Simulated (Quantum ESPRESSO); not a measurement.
Computed results, one entry a study.

```xyz
2
Lattice="-2.223 0.000 2.223 0.000 2.223 2.223 -2.223 2.223 0.000" Properties=species:S:1:pos:R:3 pbc="T T T" subject="HfN (Fm-3m): converging a phonon run" method="DFT LDA, scalar-relativistic, plane waves, PseudoDojo norm-conserving pseudopotentials" program="Quantum ESPRESSO 7.5" settings_of_one_run="cutoff 92 Ry, 16×16×16 k-mesh, Marzari-Vanderbilt occupations, smearing width 0.02 Ry, response threshold 1.00e-18, q point (0, 0, 0)" notes="The database entry behind the starting cell differs from later determinations by our own check (about 0.3 % short). These are harmonic frequencies at zero temperature: anharmonic shifts and linewidths and thermal expansion are left out. Spin-orbit coupling is left out, which can matter for the heavy elements here. In a metal the frequencies hang on the k mesh and the smearing, most of all near Kohn anomalies. The runs are without spin polarisation, although the cell has an odd electron count or an open d or f shell, so a magnetic state was not tested." space_group_after_relaxation="Fm-3m" volume_per_atom="11.0 Å³" highest_optical_zone_centre_mode_no_lo_to_term="526.7 cm⁻¹" imaginary_optical_modes_at_the_zone_centre_no_q_mesh_in_this_session="none" shift_between_the_two_tightest_values_of_k_divisions="0.65 cm⁻¹"
Hf    0.000    0.000    0.000
N    -2.223    2.223    2.223
```

Measured cost of this study's runs, whether or not they are used above (LDA, HfN, 2 atoms), on shared hosts:

| program | run | k-mesh | cutoff | hardware | runs | wall time |
| --- | --- | --- | --- | --- | --- | --- |
| Quantum ESPRESSO's pw.x | SCF | 4×4×4 to 16×16×16 | 92 Ry | 8 MPI ranks of Arm Neoverse V2 | 8 | 1.6 to 12 s each |
| Quantum ESPRESSO's pw.x | cell relaxation | 14×14×14 | 110 Ry | 8 MPI ranks of Arm Neoverse V2 | 1 | 52 s |
| Quantum ESPRESSO's ph.x | phonons by linear response | 16×16×16 | 92 Ry | 8 MPI ranks of Arm Neoverse V2 | 2 | 2 min each |
| Quantum ESPRESSO's dynmat.x | zone-centre modes, IR and Raman | 16×16×16 | 92 Ry | 1 thread of Arm Neoverse V2 | 1 | 0.47 s |
| Quantum ESPRESSO's ph.x | phonons by linear response (altered settings) | 4×4×4 to 14×14×14 | 92 Ry | 8 MPI ranks of Arm Neoverse V2 | 6 | 11 to 88 s each |

Each time is that of one step. Some steps read the files of earlier runs, which need not all be listed here.

[Host names and launcher messages were left out of these logs when they were recorded.]

[Logs are printed without paths, hosts, clocks, repeated set-up lines and the standing remarks that a program may print on its own settings, such as how far it seeks lower states.]

[Hosts, paths, dates, database ids (printed as entryN), source tags and the programs' standing remarks are cut or masked in the printed files.]
